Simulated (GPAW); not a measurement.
## A GW run on BiSI (Pnma) in GPAW, with inputs changed

A base run on BiSI (Pnma), then changed inputs.

Main program and level: GPAW 26.7.0; LDA and many-body steps on it, plane waves.

The database entry behind the starting cell differs from later determinations by our own check (about 0.6 % short), so it need not match the best structure at ambient conditions.

## Step 1: The structure

Symmetry: Pnma, No. 62, orthorhombic system. The conventional cell has a = 8.460 Å, b = 4.140 Å, c = 10.150 Å, α = 90.00°, β = 90.00°, γ = 90.00°. Nearest to Bi lie 3 S at 2.70 to 2.73 Å and 2 I at 3.00 Å. Nearest to S lie 3 Bi at 2.70 to 2.73 Å. Nearest to I lie 2 Bi at 3.00 Å. Farther neighbours and most contacts between anions are not listed.

Coordinates:

```cif
data_structure
_symmetry_space_group_name_H-M 'P 1'
_symmetry_Int_Tables_number 1
_cell_length_a 8.4600
_cell_length_b 4.1400
_cell_length_c 10.1500
_cell_angle_alpha 90.000
_cell_angle_beta 90.000
_cell_angle_gamma 90.000
_cell_volume 355.50
loop_
_atom_site_label
_atom_site_type_symbol
_atom_site_fract_x
_atom_site_fract_y
_atom_site_fract_z
_atom_site_occupancy
Bi1 Bi 0.13000 0.25000 0.87300 1
Bi2 Bi 0.87000 0.75000 0.12700 1
Bi3 Bi 0.63000 0.25000 0.62700 1
Bi4 Bi 0.37000 0.75000 0.37300 1
S5 S 0.82500 0.25000 0.96000 1
S6 S 0.17500 0.75000 0.04000 1
S7 S 0.32500 0.25000 0.54000 1
S8 S 0.67500 0.75000 0.46000 1
I9 I 0.48000 0.25000 0.18000 1
I10 I 0.52000 0.75000 0.82000 1
I11 I 0.98000 0.25000 0.32000 1
I12 I 0.02000 0.75000 0.68000 1
```

The cell and positions come from the Crystallography Open Database and are kept as given unless a step says otherwise. Spin-orbit coupling is left out unless a step names it.

## Step 2: Base

This step: GPAW 26.7.0; G0W0 on LDA, plane waves, PAW.

G0W0 replaces the xc potential by the self-energy, built once from these orbitals. Only a window of levels is corrected, while the sums run over the empty bands that the input names.

run.py

```python
import json
import numpy as np
from gpaw.mpi import world
from gpaw.response.g0w0 import G0W0

gw = G0W0('full.gpw',
    filename='gw',
    kpts=[0, 2],
    bands=(54, 58),
    ecut=65,
    nbands=423,
    integrate_gamma='WS',
    mpa={'npoles': 4, 'wrange': [0, 40], 'varpi': 20.0, 'eta0': 0.01, 'eta_rest': 1.0, 'alpha': 1})
gw.calculate()
res = {mode: {k: v for k, v in r.items() if k != 'sigma_eskwn'}
       for mode, r in gw.all_results.items()}

if world.rank == 0:
    with open('result.json', 'w') as f:
        json.dump(res, f, default=lambda x: x.tolist())
```

Command:

```
> mpirun -n 8 gpaw python run.py
```

Numbers of over 12 decimals in the logs are rounded to 6 here.

Log:

```text
Using integrator: PointIntegrator
FrequencyGridDescriptor(from 0.000+0.010j to 40.000+20.000j eV, 8 points)
Nonperiodic BCs:  [False False False]
Using integrator: PointIntegrator
FrequencyGridDescriptor(from 0.000+0.010j to 40.000+20.000j eV, 8 points)
Nonperiodic BCs:  [False False False]
  ___  _ _ _
 |   || | | |
 | | || | | |
 |__ ||_____|
 |___|

BZ k-points: Symmetries present (total): 2

  [... matrices ...]
16 k-points: 2 x 4 x 2 Monkhorst-Pack grid + [1/4,1/8,1/4]
12 k-points in the irreducible part of the Brillouin zone
       k-points in crystal coordinates                weights
   0:     0.00000000    0.00000000    0.00000000          1/16
   1:     0.00000000    0.00000000    0.50000000          1/16
   2:     0.00000000    0.25000000    0.00000000          2/16
   3:     0.00000000    0.25000000    0.50000000          2/16
   4:     0.00000000    0.50000000    0.00000000          1/16
   5:     0.00000000    0.50000000    0.50000000          1/16
   6:     0.50000000    0.00000000    0.00000000          1/16
   7:     0.50000000    0.00000000    0.50000000          1/16
   8:     0.50000000    0.25000000    0.00000000          2/16
   9:     0.50000000    0.25000000    0.50000000          2/16
          ...
  11:     0.50000000    0.50000000    0.50000000          1/16

Distributing spins, k-points and bands (1 x 2 x 4) over 8 processes
Number of blocks: 1

Quasi particle states:
k-points (IBZ indices): [0, 2]
Band range: (54, 58)
  [... matrices ...]
Computational parameters:
Plane wave cut-off: 65 eV
Number of bands: 423
Coulomb cutoff: None
Broadening: 0.1 eV

fxc modes: GW
Kernel: RPA
Using multipole approximation:
  Number of poles: 4
  Energy range: Re(E[-1]) = 1.470 Hartree
  Imaginary range: Im(E[-1]) = 0.735 Hartree
  Imaginary shift: Im(E[1]) = 0.037 Hartree
  Imaginary Origin shift: Im(E[0])= 0.000 Hartree
Summing all q:

Calculating screened Coulomb potential
No Coulomb truncation
FrequencyGridDescriptor(from 0.000+0.010j to 40.000+20.000j eV, 8 points)
Removing empty qpoint cache files...

Calculating chi0 body with:
    Ground state adapter containing:
    Number of spins: 1
    Number of kpoints: 16
    Number of irreducible kpoints: 12
    Number of completely occupied states: 56
    Number of partially occupied states: 56
    Occupied states memory: 37.68310546875 M / cpu

    Linear response parametrization:
    q_c: [0.0, 0.0, 0.0]
    Number of frequency points: 8
    Planewave cutoff: 65.0
    Number of bands: 423
    Number of planewaves: 423
    Broadening (eta): 1e-06
    comm.size: 8
    kncomm.size: 8
    blockcomm.size: 1

    Memory estimate of potentially large arrays:
        chi0_wGG: 21.841919 M / cpu
Integrating chi0 body.

Symmetries of q_c:
    Direct symmetries (Uq -> q): 2
    Indirect symmetries (TUq -> q): 0
In total 2 allowed symmetries.

  [... matrices ...]
12 groups of equivalent kpoints. 25.0% reduction.

Integral kind: response function
Integrating chi0 head and wings.

Symmetries of q_c:
    Direct symmetries (Uq -> q): 2
    Indirect symmetries (TUq -> q): 0
In total 2 allowed symmetries.

  [... matrices ...]
12 groups of equivalent kpoints. 25.0% reduction.

Integral kind: response function wings

Calculating chi0 body with:
    Ground state adapter containing:
    Number of spins: 1
    Number of kpoints: 16
    Number of irreducible kpoints: 12
    Number of completely occupied states: 56
    Number of partially occupied states: 56
    Occupied states memory: 37.68310546875 M / cpu

    Linear response parametrization:
[... the further q-points ...]

Results:
f:      Occupation numbers
eps:     KS-eigenvalues [eV]
vxc:     KS vxc [eV]
exx:     Exact exchange [eV]
sigma:   Self-energies [eV]
dsigma:  Self-energy derivatives
Z:       Renormalization factors
qp:      QP-energies [eV]

k-point 0 (0): (0.000, 0.000, 0.000)                GW
band       f     eps     vxc     exx   sigma  dsigma       Z      qp
                                                                   GW
  54   1.000   4.124 -15.094 -17.020   1.992  -0.350   0.741   4.173
  55   1.000   4.352 -14.838 -16.591   1.766  -0.333   0.750   4.363
  56   0.000   5.830 -13.631 -10.181  -2.603  -0.299   0.770   6.482
  57   0.000   6.750 -14.212 -10.495  -2.809  -0.297   0.771   7.451

k-point 1 (2): (0.000, 0.250, 0.000)                GW
band       f     eps     vxc     exx   sigma  dsigma       Z      qp
                                                                   GW
  54   1.000   4.389 -15.478 -17.003   1.672  -0.333   0.750   4.499
  55   1.000   4.548 -15.925 -17.512   1.755  -0.325   0.755   4.675
  56   0.000   6.227 -13.749 -10.104  -2.780  -0.302   0.768   6.892
  57   0.000   6.990 -14.025  -9.889  -3.151  -0.306   0.765   7.744
```

It took 22 min on 8 MPI ranks of Arm Neoverse V1, shared host; peak memory 7.4 GiB; 2.5 h of CPU time.

Numbers from this step:

* G0W0 gap on the points computed: 1.807 eV
* least direct G0W0 gap on the computed points: 2.119 eV
* Z at the valence top: 0.7547
* Z at the conduction bottom: 0.7699
* starting gap on the mesh: 1.282 eV
* k of the valence top: 0, 0.25, 0
* k of the conduction bottom: 0, 0, 0

The gap on the mesh goes from 1.28 eV to 1.81 eV, a correction of +0.53 eV.

## Step 3: Number of poles

run.py, as its differences from that of step 2:

```diff
@@ -12,3 +12,3 @@
     integrate_gamma='WS',
-    mpa={'npoles': 4, 'wrange': [0, 40], 'varpi': 20.0, 'eta0': 0.01, 'eta_rest': 1.0, 'alpha': 1})
+    mpa={'npoles': 3, 'wrange': [0, 30], 'varpi': 20.0, 'eta0': 0.01, 'eta_rest': 1.0, 'alpha': 1})
 gw.calculate()
```

Command:

```
> mpirun -n 8 gpaw python run.py
```

Log:

```text
Using integrator: PointIntegrator
FrequencyGridDescriptor(from 0.000+0.010j to 30.000+20.000j eV, 6 points)
Nonperiodic BCs:  [False False False]
Using integrator: PointIntegrator
FrequencyGridDescriptor(from 0.000+0.010j to 30.000+20.000j eV, 6 points)
Nonperiodic BCs:  [False False False]
  ___  _ _ _
 |   || | | |
 | | || | | |
 |__ ||_____|
 |___|

BZ k-points: Symmetries present (total): 2

  [... matrices ...]
16 k-points: 2 x 4 x 2 Monkhorst-Pack grid + [1/4,1/8,1/4]
12 k-points in the irreducible part of the Brillouin zone
       k-points in crystal coordinates                weights
   0:     0.00000000    0.00000000    0.00000000          1/16
   1:     0.00000000    0.00000000    0.50000000          1/16
   2:     0.00000000    0.25000000    0.00000000          2/16
[...]
9:     0.50000000    0.25000000    0.50000000          2/16
          ...
  11:     0.50000000    0.50000000    0.50000000          1/16

Distributing spins, k-points and bands (1 x 2 x 4) over 8 processes
Number of blocks: 1

Quasi particle states:
k-points (IBZ indices): [0, 2]
Band range: (54, 58)
  [... matrices ...]
Computational parameters:
Plane wave cut-off: 65 eV
Number of bands: 423
Coulomb cutoff: None
Broadening: 0.1 eV

fxc modes: GW
Kernel: RPA
Using multipole approximation:
  Number of poles: 3
  Energy range: Re(E[-1]) = 1.102 Hartree
  Imaginary range: Im(E[-1]) = 0.735 Hartree
  Imaginary shift: Im(E[1]) = 0.037 Hartree
  Imaginary Origin shift: Im(E[0])= 0.000 Hartree
Summing all q:

Calculating screened Coulomb potential
No Coulomb truncation
FrequencyGridDescriptor(from 0.000+0.010j to 30.000+20.000j eV, 6 points)
Removing empty qpoint cache files...

Calculating chi0 body with:
    Ground state adapter containing:
    Number of spins: 1
[...]
q_c: [0.0, 0.0, 0.0]
    Number of frequency points: 6
    Planewave cutoff: 65.0
    Number of bands: 423
    Number of planewaves: 423
    Broadening (eta): 1e-06
    comm.size: 8
    kncomm.size: 8
    blockcomm.size: 1

    Memory estimate of potentially large arrays:
        chi0_wGG: 16.381439 M / cpu
Integrating chi0 body.

Symmetries of q_c:
    Direct symmetries (Uq -> q): 2
    Indirect symmetries (TUq -> q): 0
In total 2 allowed symmetries.

  [... matrices ...]
12 groups of equivalent kpoints. 25.0% reduction.

Integral kind: response function
Integrating chi0 head and wings.

Symmetries of q_c:
    Direct symmetries (Uq -> q): 2
    Indirect symmetries (TUq -> q): 0
In total 2 allowed symmetries.

  [... matrices ...]
12 groups of equivalent kpoints. 25.0% reduction.

Integral kind: response function wings

Calculating chi0 body with:
    Ground state adapter containing:
    Number of spins: 1
    Number of kpoints: 16
    Number of irreducible kpoints: 12
    Number of completely occupied states: 56
    Number of partially occupied states: 56
    Occupied states memory: 37.68310546875 M / cpu

[... the further q-points ...]

Results:
f:      Occupation numbers
eps:     KS-eigenvalues [eV]
vxc:     KS vxc [eV]
exx:     Exact exchange [eV]
sigma:   Self-energies [eV]
dsigma:  Self-energy derivatives
Z:       Renormalization factors
qp:      QP-energies [eV]

k-point 0 (0): (0.000, 0.000, 0.000)                GW
band       f     eps     vxc     exx   sigma  dsigma       Z      qp
                                                                   GW
  54   1.000   4.124 -15.094 -17.020   1.960  -0.319   0.758   4.150
  55   1.000   4.352 -14.838 -16.591   1.735  -0.305   0.766   4.339
  56   0.000   5.830 -13.631 -10.181  -2.603  -0.277   0.783   6.493
[...]
k-point 1 (2): (0.000, 0.250, 0.000)                GW
band       f     eps     vxc     exx   sigma  dsigma       Z      qp
                                                                   GW
[...]
56   0.000   6.227 -13.749 -10.104  -2.778  -0.278   0.783   6.905
  57   0.000   6.990 -14.025  -9.889  -3.143  -0.278   0.783   7.767
```

It took 22 min on 8 MPI ranks; peak memory 7.2 GiB; 2.5 h of CPU time.

This step gave:

```
G0W0 gap on the points computed              : 1.829 eV
least direct G0W0 gap on the computed points : 2.154 eV
Z at the valence top                         : 0.7697
Z at the conduction bottom                   : 0.7832
starting gap on the mesh                     : 1.282 eV
k of the valence top                         : 0, 0.25, 0
k of the conduction bottom                   : 0, 0, 0
```

Against G0W0 in GPAW (2×4×2 mesh, 423 bands, screening to 65 eV, multipole), the gap moves by +0.021 eV.

## Step 4: Side by side

Times are wall times on 8 MPI ranks of Arm Neoverse V1, shared host, good to a factor of about two.

```
            run   mesh  bands  screening cutoff (eV)  DFT gap (eV)  gap on the mesh (eV)  direct (eV)    time
           base  2×4×2    423                     65         1.282                 1.807        2.119  22 min
number of poles  2×4×2    423                     65         1.282                 1.829        2.154  22 min
```

## Step 5: What came out

| Property | Result |
| --- | --- |
| base | 1.807 eV |
| number of poles | 1.829 eV |
| known limits | not at the basis limit; no spin-orbit coupling; coarse k mesh |

What this shows: Number of poles: +0.021 eV against base. Bands and cutoff are finite, so the gap is not at the basis limit. The miss can reach some tenths of an eV and take either sign; the mesh is an error of its own. These stock PAW sets were not made for GW; the filled d or f shell of I lies in the frozen core, which bears on start and correction. In the G0W0 runs levels were corrected at 2 k points alone, so a gap called «on the mesh» is the least over those, and an edge elsewhere would be missed. The 2×4×2 mesh is coarse for this cell, which bears on the long-range parts of exchange and screening. Where an edge is built on 6p states of lead, bismuth or thallium, scalar-relativistic gaps usually stand too wide, by a few tenths to over one eV. The many-body steps are scalar-relativistic: spin-orbit coupling is not in them.

[Paths, hosts, dates, memory and timing lines, banners, echoed tables and standing remarks are left out of the program output.]

[Logs are printed without paths, hosts, clocks, repeated set-up lines and the standing remarks that a program may print on its own settings, such as how far it seeks lower states.]

[Runs of the session that timed out or met a known fault of the program may be left out.]

[Hosts, paths, dates, database ids (printed as entryN), source tags and the programs' standing remarks are cut or masked in the printed files.]
